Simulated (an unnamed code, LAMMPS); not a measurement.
**What do other settings change for amorphous poly(p-phenylene) (as short chains C38H30) at 300 K (136 atoms)?**

Density of this cell: 1.20 g/cm³. The cell holds 136 atoms: 76 C and 60 H. Cell: a = 11.044 Å, b = 11.044 Å, c = 11.044 Å, α = 90.0°, β = 90.0°, γ = 90.0°. 2 poly(p-phenylene) chains of 6 units with methyl end groups placed at random, at 1.2 g/cm³; overlaps pushed apart, then 20 ps at 800 K with MMFF94 bonds, angles, torsions, charges and radii (Halgren, J. Comput. Chem. 17, 490 (1996)) in harmonic and 12-6 forms. Snapshot after 30 ps at 300 K and fixed volume.

Geometry: as built.

Reference run: Kohn-Sham DFT, PBE+D4, PAW (set soft_2), plane waves (unnamed code), cutoff 420 eV, Γ point, fixed occupations.

* r.m.s. force component: 0.9934 eV/Å
* pressure: 4.631 GPa
* gap (highest filled to lowest empty level): 2.525 eV
* SCF cycles: 9
* time: 25 s on 4 threads of Arm Neoverse V1, shared host

Variants, in no order:
A. cutoff 300 eV
B. functional HSE06+D4
C. dispersion D3(BJ)
D. cutoff 500 eV

Q: Order the variants from the smallest to the largest r.m.s. change of the forces.

D, C, A, B.

```
               variant  Δ force, r.m.s. (meV/Å)  share of r.m.s. force (%)
      D. cutoff 500 eV                     3.82                      0.384
  C. dispersion D3(BJ)                     13.9                       1.40
      A. cutoff 300 eV                     63.9                       6.43
B. functional HSE06+D4                      145                       14.6
```

[Logs are printed without paths, hosts, clocks, repeated set-up lines and the standing remarks that a program may print on its own settings, such as how far it seeks lower states.]

[Hosts, paths, dates, database ids (printed as entryN), source tags and the programs' standing remarks are cut or masked in the printed files.]

[The MMFF94 radii named for the starting cell were scaled by 0.96; in molecules described by MMFF94, hydrogen bound to N, O or S took a small fixed 12-6 site in their place.]
